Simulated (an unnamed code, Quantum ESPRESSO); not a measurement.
# NaNO3 (R32): zone-centre phonons, part 2 of 4

Wanted: the vibrations of NaNO3 (R32) at Γ, by two programs.

Quantum ESPRESSO 7.5; DFT LDA, scalar-relativistic, plane waves, GBRV ultrasoft pseudopotentials.

So far. Step 2 (A first look): A gap of 2.8 eV opens on this mesh, so the crystal is taken as an insulator; the start stands at -3.4 GPa. Step 4 (Self-consistent run for the response): The cell stands at 0.064 GPa, close enough for phonons.

### Step 5. Linear response at Γ

At q = 0 one unit cell holds all displacements; symmetry groups them into irreducible representations that are solved one by one. The response to a field gives ε∞ and the Born charges, which polar modes need.

Contents of ph.in:

```
phonons
&INPUTPH
  prefix = 'x'
  outdir = './tmp'
  fildyn = 'g.dyn'
  tr2_ph = 1.0d-18
  epsil  = .true.
/
0.000000000000 0.000000000000 0.000000000000
```

Run with:

```
$ OMP_NUM_THREADS=1 mpirun -n 16 ph.x -nk 16 -in ph.in > ph.out
```

Log:

```text
[banners, grids, parts of the stress and lines that vanish by symmetry left out]
[banner, memory and clock lines left out]
Program PHONON v.7.5

     ./tmp/x.save/

     IMPORTANT: XC functional enforced from input :
     Exchange-correlation= PZ
                           (   1   1   0   0   0   0   0)
     Any further DFT definition will be discarded
     Please, verify this is what you really want

     G-vector sticks info

     Check: negative core charge=   -0.000003
     Reading collected, re-writing distributed wavefunctions in ./tmp/

     Number and degeneracy of irreps per q-point
       N         xq(1)         xq(2)         xq(3)   N irreps
       1   0.000000000   0.000000000   0.000000000      10
        1   1   1   1   1   2   2   2   2   2

     Calculation of q =    0.0000000   0.0000000   0.0000000

     phonons

     bravais-lattice index     =            0
     lattice parameter (alat)  =       7.5225  a.u.
     unit-cell volume          =     396.8950 (a.u.)^3
     number of atoms/cell      =            5
     number of atomic types    =            3
     kinetic-energy cut-off    =      45.0000  Ry
     charge density cut-off    =     270.0000  Ry
     convergence threshold     =      1.0E-18
     beta                      =       0.7000
     number of iterations used =            4
     Exchange-correlation= PZ
                           (   1   1   0   0   0   0   0)

     celldm(1)=    7.52251  celldm(2)=    0.00000  celldm(3)=    0.00000
     celldm(4)=    0.00000  celldm(5)=    0.00000  celldm(6)=    0.00000

     crystal axes: (cart. coord. in units of alat)
               a(1) = (  0.6219  0.3590  0.6959 )
               a(2) = ( -0.6219  0.3590  0.6959 )
               a(3) = (  0.0000 -0.7181  0.6959 )

     reciprocal axes: (cart. coord. in units 2 pi/alat)
               b(1) = (  0.8040  0.4642  0.4790 )
               b(2) = ( -0.8040  0.4642  0.4790 )
               b(3) = (  0.0000 -0.9284  0.4790 )

     Atoms inside the unit cell:

     Cartesian axes

     site n.  atom      mass           positions (alat units)
        1  Na     22.9898   tau(    1) = (    0.00000    0.00000    0.00000  )
        2  N      14.0070   tau(    2) = (    0.00000    0.00000    1.04392  )
        3  O      15.9990   tau(    3) = (   -0.15690    0.27175    1.04392  )
        4  O      15.9990   tau(    4) = (   -0.15690   -0.27175    1.04392  )
        5  O      15.9990   tau(    5) = (    0.31379    0.00000    1.04392  )

     Computing dynamical matrix for
                    q = (   0.0000000   0.0000000   0.0000000 )

      7 Sym.Ops. (with q -> -q+G )

     G cutoff =  387.0162  (  29739 G-vectors)     FFT grid: ( 40, 40, 40)
     G cutoff =  258.0108  (  16073 G-vectors)  smooth grid: ( 36, 36, 36)
     number of k points=    32
                       cart. coord. in units 2pi/alat
        k(    1) = (   0.0000000   0.0000000   0.0000000), wk =   0.0092593
        k(    2) = (   0.0000000  -0.1547314   0.0798269), wk =   0.0555556
        k(    3) = (   0.0000000  -0.3094628   0.1596539), wk =   0.0555556
        [... further k-points left out ...]

     PseudoPot. # 1 for Na read from file:
     ./pseudo/Na.upf
     Pseudo is Ultrasoft, Zval =  9.0

     PseudoPot. # 2 for N  read from file:
     ./pseudo/N.upf
     Pseudo is Ultrasoft + core correction, Zval =  5.0

     PseudoPot. # 3 for O  read from file:
     ./pseudo/O.upf
     Pseudo is Ultrasoft + core correction, Zval =  6.0

     Mode symmetry, D_3 (32)    point group:

     Electric field:
     Dielectric constant
     Born effective charges as d Force / d E

     Atomic displacements:
     There are   10 irreducible representations

     Representation     1      1 modes -  To be done

     Representation     2      1 modes -  To be done

     Representation     3      1 modes -  To be done

     Representation     4      1 modes -  To be done

[...]
Representation     9      2 modes -  To be done

     Representation    10      2 modes -  To be done

     Alpha used in Ewald sum =   2.5000

     Electric Fields Calculation

      iter #   1   av.it.:   7.9
      thresh= 1.000E-02 alpha_mix =  0.700 |ddv_scf|^2 =  5.566E-07

      [... iterations left out ...]
      iter #   9   av.it.:  14.7
      thresh= 4.904E-10 alpha_mix =  0.700 |ddv_scf|^2 =  1.077E-19

     End of electric fields calculation

          Dielectric constant in cartesian axis

          (       2.619464361       0.000000000       0.000000000 )
          (       0.000000000       2.619464360      -0.000000000 )
          (       0.000000000      -0.000000000       1.924149002 )

          Effective charges (d Force / dE) in cartesian axis without acoustic sum rule applied (asr)

           atom    1  Na    Mean Z*:        1.13366
      Ex  (        1.17903       -0.00000       -0.00000 )
      Ey  (       -0.00000        1.17903       -0.00000 )
      Ez  (       -0.00000       -0.00000        1.04292 )
           atom    2  N     Mean Z*:        2.00161
      Ex  (        2.94871       -0.00000       -0.00000 )
      Ey  (       -0.00000        2.94871       -0.00000 )
      Ez  (       -0.00000       -0.00000        0.10741 )
           atom    3  O     Mean Z*:       -1.04737
      Ex  (       -1.05652        0.55730        0.03362 )
      Ey  (        0.55730       -1.70004        0.01941 )
      Ez  (       -0.02730       -0.01576       -0.38554 )
           atom    4  O     Mean Z*:       -1.04737
      Ex  (       -1.05652       -0.55730       -0.03362 )
      Ey  (       -0.55730       -1.70004        0.01941 )
      Ez  (        0.02730       -0.01576       -0.38554 )
           atom    5  O     Mean Z*:       -1.04737
      Ex  (       -2.02180       -0.00000       -0.00000 )
      Ey  (       -0.00000       -0.73476       -0.03882 )
      Ez  (       -0.00000        0.03152       -0.38554 )

          Effective charges Sum: Mean:       -0.00682
             -0.00709       -0.00000       -0.00000
             -0.00000       -0.00709       -0.00000
             -0.00000       -0.00000       -0.00629

          Effective charges (d Force / dE) in cartesian axis with asr applied:
           atom    1  Na    Mean Z*:        1.13503
      E*x (        1.18045       -0.00000       -0.00000 )
      E*y (       -0.00000        1.18045       -0.00000 )
      E*z (       -0.00000       -0.00000        1.04418 )
           atom    2  N     Mean Z*:        2.00297
      E*x (        2.95013       -0.00000       -0.00000 )
      E*y (       -0.00000        2.95013       -0.00000 )
      E*z (        0.00000       -0.00000        0.10867 )
           atom    3  O     Mean Z*:       -1.04600
      E*x (       -1.05510        0.55730        0.03362 )
      E*y (        0.55730       -1.69862        0.01941 )
      E*z (       -0.02730       -0.01576       -0.38428 )
           atom    4  O     Mean Z*:       -1.04600
      E*x (       -1.05510       -0.55730       -0.03362 )
      E*y (       -0.55730       -1.69862        0.01941 )
      E*z (        0.02730       -0.01576       -0.38428 )
           atom    5  O     Mean Z*:       -1.04600
[...]
Representation #   1 mode #   1

     Self-consistent Calculation

      iter #   1   av.it.:   7.6
      thresh= 1.000E-02 alpha_mix =  0.700 |ddv_scf|^2 =  1.944E-05

      [... iterations left out ...]
      iter #  10   av.it.:  12.5
      thresh= 7.569E-10 alpha_mix =  0.700 |ddv_scf|^2 =  9.813E-19

     End of self-consistent calculation

     Convergence has been achieved

     Representation #   2 mode #   2

     Self-consistent Calculation

[...]
[... iterations left out ...]
[...]
End of self-consistent calculation

     Convergence has been achieved

     Representation #   3 mode #   3

     Self-consistent Calculation

[...]
[... iterations left out ...]
[...]
End of self-consistent calculation

     Convergence has been achieved

     Representation #   4 mode #   4

     Self-consistent Calculation

[...]
End of self-consistent calculation

     Convergence has been achieved

     Representation #   5 mode #   5

[...]
Convergence has been achieved

     Representation #   6 modes #   6   7

[...]
Convergence has been achieved

     Representation #   7 modes #   8   9

[...]
Convergence has been achieved

     Representation #   8 modes #  10  11

[...]
Convergence has been achieved

     Representation #   9 modes #  12  13

     Self-consistent Calculation

[...]
[... iterations left out ...]
[...]
End of self-consistent calculation

     Convergence has been achieved

     Representation #  10 modes #  14  15

     Self-consistent Calculation

      iter #   1   av.it.:   7.9
      thresh= 1.000E-02 alpha_mix =  0.700 |ddv_scf|^2 =  1.330E-06

      [... iterations left out ...]
      iter #   9   av.it.:  13.8
      thresh= 6.699E-10 alpha_mix =  0.700 |ddv_scf|^2 =  3.732E-19

     End of self-consistent calculation

     Convergence has been achieved

     Number of q in the star =    1
     List of q in the star:
          1   0.000000000   0.000000000   0.000000000

          Dielectric constant in cartesian axis

          (       2.619464361       0.000000000       0.000000000 )
          (       0.000000000       2.619464360      -0.000000000 )
          (       0.000000000      -0.000000000       1.924149002 )

          Effective charges (d Force / dE) in cartesian axis without acoustic sum rule applied (asr)

           atom    1  Na    Mean Z*:        1.13366
      Ex  (        1.17903       -0.00000       -0.00000 )
      Ey  (       -0.00000        1.17903       -0.00000 )
      Ez  (       -0.00000       -0.00000        1.04292 )
           atom    2  N     Mean Z*:        2.00161
      Ex  (        2.94871       -0.00000       -0.00000 )
      Ey  (       -0.00000        2.94871       -0.00000 )
      Ez  (       -0.00000       -0.00000        0.10741 )
           atom    3  O     Mean Z*:       -1.04737
      Ex  (       -1.05652        0.55730        0.03362 )
      Ey  (        0.55730       -1.70004        0.01941 )
      Ez  (       -0.02730       -0.01576       -0.38554 )
           atom    4  O     Mean Z*:       -1.04737
      Ex  (       -1.05652       -0.55730       -0.03362 )
      Ey  (       -0.55730       -1.70004        0.01941 )
      Ez  (        0.02730       -0.01576       -0.38554 )
           atom    5  O     Mean Z*:       -1.04737
      Ex  (       -2.02180       -0.00000       -0.00000 )
      Ey  (       -0.00000       -0.73476       -0.03882 )
      Ez  (       -0.00000        0.03152       -0.38554 )

          Effective charges Sum: Mean:       -0.00682
             -0.00709       -0.00000       -0.00000
             -0.00000       -0.00709       -0.00000
             -0.00000       -0.00000       -0.00629

          Effective charges (d Force / dE) in cartesian axis with asr applied:
           atom    1  Na    Mean Z*:        1.13503
[...]
atom    2  N     Mean Z*:        2.00297
[...]
atom    3  O     Mean Z*:       -1.04600
[...]
atom    4  O     Mean Z*:       -1.04600
      E*x (       -1.05510       -0.55730       -0.03362 )
      E*y (       -0.55730       -1.69862        0.01941 )
      E*z (        0.02730       -0.01576       -0.38428 )
           atom    5  O     Mean Z*:       -1.04600
      E*x (       -2.02038       -0.00000        0.00000 )
      E*y (       -0.00000       -0.73334       -0.03882 )
      E*z (        0.00000        0.03152       -0.38428 )

     Diagonalizing the dynamical matrix

     q = (    0.000000000   0.000000000   0.000000000 )

 **************************************************************************
     freq (    1) =      -0.758584 [THz] =     -25.303655 [cm-1]
     freq (    2) =      -0.356822 [THz] =     -11.902312 [cm-1]
     freq (    3) =      -0.317791 [THz] =     -10.600359 [cm-1]
     freq (    4) =      -0.317791 [THz] =     -10.600359 [cm-1]
     freq (    5) =       4.710010 [THz] =     157.109032 [cm-1]
     freq (    6) =       4.710010 [THz] =     157.109032 [cm-1]
     freq (    7) =       7.503497 [THz] =     250.289731 [cm-1]
     freq (    8) =       7.877079 [THz] =     262.751069 [cm-1]
     freq (    9) =       7.877079 [THz] =     262.751069 [cm-1]
     freq (   10) =      21.853552 [THz] =     728.956037 [cm-1]
     freq (   11) =      21.853552 [THz] =     728.956037 [cm-1]
     freq (   12) =      24.670459 [THz] =     822.917929 [cm-1]
     freq (   13) =      33.198298 [THz] =    1107.376032 [cm-1]
     freq (   14) =      41.613105 [THz] =    1388.063763 [cm-1]
     freq (   15) =      41.613105 [THz] =    1388.063763 [cm-1]
 **************************************************************************

     Mode symmetry, D_3 (32)    point group:

     freq (   1-   1) =        -25.3  [cm-1]   --> A_2             I
     freq (   2-   2) =        -11.9  [cm-1]   --> A_2             I
     freq (   3-   4) =        -10.6  [cm-1]   --> E               I+R
     freq (   5-   6) =        157.1  [cm-1]   --> E               I+R
     freq (   7-   7) =        250.3  [cm-1]   --> A_2             I
     freq (   8-   9) =        262.8  [cm-1]   --> E               I+R
     freq (  10-  11) =        729.0  [cm-1]   --> E               I+R
     freq (  12-  12) =        822.9  [cm-1]   --> A_2             I
     freq (  13-  13) =       1107.4  [cm-1]   --> A_1             R
     freq (  14-  15) =       1388.1  [cm-1]   --> E               I+R
```

Read from the output:

- miss of the charge sum rule: 0.007100 e
- largest acoustic frequency at the zone centre before the sum rule: -11.9 cm⁻¹
- highest optical zone-centre mode (no LO-TO term): 1388 cm⁻¹
- lowest optical zone-centre mode: -25.3 cm⁻¹
- mean high-frequency dielectric constant: 2.388
- largest Born charge in size (third of the trace): 2.002 e

Born charge (rows field, columns displacement), before the sum rule (e), principal values of the symmetric part by kind of site:

| atom | atoms with these values | low | middle | high | mean |
| --- | --- | --- | --- | --- | --- |
| Na1 | 1 | 1.04 | 1.18 | 1.18 | 1.13 |
| N2 | 1 | 0.11 | 2.95 | 2.95 | 2.00 |
| O3 | 3 | -2.02 | -0.73 | -0.39 | -1.05 |

In full for Na1:

```
1.18 0.00 0.00
0.00 1.18 0.00
0.00 0.00 1.04
```

High-frequency dielectric tensor:

```
2.62 0.00 0.00
0.00 2.62 0.00
0.00 0.00 1.92
```

The acoustic modes at Γ come out as far as 11.9 cm⁻¹ from zero, where they should vanish, a sizeable error of basis and grid; the Born charges miss their sum rule by 0.0071 e, which is good. The lowest optical mode is imaginary, 25i cm⁻¹, an instability at this level and on this k mesh.

### Step 6. Zone-centre analysis

A rigid shift of the crystal must cost nothing, but grids and finite bases break this; the acoustic sum rule is imposed before the matrix is diagonalised again. With Born charges the intensities follow; a static dielectric tensor has no meaning with imaginary modes.

Contents of dynmat.in:

```
&INPUT
  fildyn = 'g.dyn'
  asr    = 'crystal'
  fileig = 'dynmat.eig'
  lperm  = .true.
/
```

Run with:

```
$ dynmat.x -in dynmat.in > dynmat.out
```

Log:

```text
[banner, memory and clock lines left out]
Program DYNMAT v.7.5

     Reading Dynamical Matrix from file g.dyn
     ...Force constants read
     ...epsilon and Z* read
     Acoustic Sum Rule: || Z*(ASR) - Z*(orig)|| =    5.294591E-03
     Acoustic Sum Rule: ||dyn(ASR) - dyn(orig)||=    3.439609E-04
     A direction for q was not specified:TO-LO splitting will be absent

     Polarizability (A^3 units)
     multiply by 0.683731 for Clausius-Mossotti correction
         7.579500    0.000000    0.000000
         0.000000    7.579500   -0.000000
         0.000000   -0.000000    4.325250

     IR activities are in (D/A)^2/amu units

# mode   [cm-1]    [THz]      IR
    1    -25.13   -0.7534    0.3164
    2     -0.00   -0.0000    0.0000
    3     -0.00   -0.0000    0.0000
    4     -0.00   -0.0000    0.0000
    5    157.13    4.7108    1.0839
    6    157.13    4.7108    1.0839
    7    250.31    7.5042    1.1702
    8    262.77    7.8776    1.0992
    9    262.77    7.8776    1.0992
   10    728.96   21.8535    0.0593
   11    728.96   21.8535    0.0593
   12    822.92   24.6704    0.2701
   13   1107.38   33.1983    0.0000
   14   1388.06   41.6131   23.4872
   15   1388.06   41.6131   23.4872

Electronic dielectric permittivity tensor (relative, adimensional)
         2.619464    0.000000    0.000000
         0.000000    2.619464   -0.000000
         0.000000   -0.000000    1.924149

 ... with zone-center polar mode contributions
         5.234810   -0.000000   -0.000000
        -0.000000    5.234811   -0.000000
        -0.000000   -0.000000    2.615889

[end of the log left out, with the tail of the file of modes that dynmat.x writes under the same name]
```

Numbers from this step:

* lowest optical zone-centre mode: -25.13 cm⁻¹

Unit eigenvectors of the mass-weighted matrix after the sum rule; no LO-TO term. The modes at Γ (shares of kinetic energy by element, %) (negative means imaginary):

| mode | frequency (cm⁻¹) | Na % | N % | O % |
| --- | --- | --- | --- | --- |
| 1 | -25.1 | 18 | 1 | 81 |
| 2 | 0.0 | 27 | 16 | 56 |
| 3 | 0.0 | 27 | 16 | 56 |
| 4 | 0.0 | 27 | 16 | 56 |
| 5 | 157.1 | 29 | 2 | 69 |
| 6 | 157.1 | 29 | 2 | 69 |
| 7 | 250.3 | 55 | 6 | 39 |
| 8 | 262.8 | 43 | 4 | 53 |
| 9 | 262.8 | 43 | 4 | 53 |
| 10 | 729.0 | 0 | 8 | 92 |
| 11 | 729.0 | 0 | 8 | 92 |
| 12 | 822.9 | 0 | 77 | 23 |
| 13 | 1107.4 | 0 | 0 | 100 |
| 14 | 1388.1 | 0 | 70 | 30 |
| 15 | 1388.1 | 0 | 70 | 30 |

Displacements in mode 1 (-25.1 cm⁻¹), the largest set to 1:
```
Na1  0.00  0.00 -0.71
N2   0.00  0.00  0.22
O3  -0.87 -0.50  0.27
O4   0.87 -0.50  0.27
O5   0.00  1.00  0.27
```

Displacements in mode 9 (262.8 cm⁻¹), the largest set to 1:
```
Na1  1.00  0.00  0.00
N2  -0.37  0.00  0.00
O3  -0.36  0.02 -0.82
O4  -0.36 -0.02  0.82
O5  -0.39  0.00  0.00
```

Degenerate modes summed, no LO-TO term; imaginary modes left out. Lines of the infrared spectrum (strongest = 100):

| position (cm⁻¹) | lines merged | IR intensity, relative |
| --- | --- | --- |
| 157 | 2 | 4.6 |
| 250 | 1 | 2.5 |
| 263 | 2 | 4.7 |
| 729 | 2 | 0.3 |
| 823 | 1 | 0.6 |
| 1107 | 1 | 0.0 |
| 1388 | 2 | 100 |

The rule moves no optical mode by more than 0.2 cm⁻¹.

### Step 7. Sum rules set otherwise (asr no)

Without the rule the raw error of the acoustic modes shows.

Contents of dynmat.in:

```
&INPUT
  fildyn = 'g.dyn'
  asr    = 'no'
  fileig = 'dynmat.eig'
  lperm  = .true.
/
```

Run with:

```
$ dynmat.x -in dynmat.in > dynmat.out
```

Log:

```text
[banner, memory and clock lines left out]
Program DYNMAT v.7.5

     Reading Dynamical Matrix from file g.dyn
     ...Force constants read
     ...epsilon and Z* read
     A direction for q was not specified:TO-LO splitting will be absent

     Polarizability (A^3 units)
     multiply by 0.683731 for Clausius-Mossotti correction
         7.579500    0.000000    0.000000
         0.000000    7.579500   -0.000000
         0.000000   -0.000000    4.325250

     IR activities are in (D/A)^2/amu units

# mode   [cm-1]    [THz]      IR
    1    -25.30   -0.7586    0.3152
    2    -11.90   -0.3568    0.0017
    3    -10.60   -0.3178    0.0000
    4    -10.60   -0.3178    0.0000
    5    157.11    4.7100    1.0851
    6    157.11    4.7100    1.0851
    7    250.29    7.5035    1.1710
    8    262.75    7.8771    1.0997
    9    262.75    7.8771    1.0997
   10    728.96   21.8536    0.0592
   11    728.96   21.8536    0.0592
   12    822.92   24.6705    0.2699
   13   1107.38   33.1983    0.0000
   14   1388.06   41.6131   23.4853
   15   1388.06   41.6131   23.4853

Electronic dielectric permittivity tensor (relative, adimensional)
         2.619464    0.000000    0.000000
         0.000000    2.619464   -0.000000
         0.000000   -0.000000    1.924149

 ... with zone-center polar mode contributions
         5.237376    0.000000   -0.000000
         0.000000    5.237376   -0.000000
        -0.000000   -0.000000    2.616487

[end of the log left out, with the tail of the file of modes that dynmat.x writes under the same name]
```

Numbers from this step:

- lowest optical zone-centre mode: -25.3 cm⁻¹

Zone-centre frequencies as printed; negative means imaginary. Modes:

| mode | frequency (cm⁻¹) |
| --- | --- |
| 1 | -25.3 |
| 2 | -11.9 |
| 3 | -10.6 |
| 4 | -10.6 |
| 5 | 157.1 |
| 6 | 157.1 |
| 7 | 250.3 |
| 8 | 262.8 |
| 9 | 262.8 |
| 10 | 729 |
| 11 | 729 |
| 12 | 822.9 |
| 13 | 1107 |
| 14 | 1388 |
| 15 | 1388 |

Against the first rule no mode moves by more than 12.0 cm⁻¹.

[end of part 2 of 4]

[Host names and launcher messages were left out of these logs when they were recorded.]

[Logs are printed without paths, hosts, clocks, repeated set-up lines and the standing remarks that a program may print on its own settings, such as how far it seeks lower states.]

[Hosts, paths, dates, database ids (printed as entryN), source tags and the programs' standing remarks are cut or masked in the printed files.]
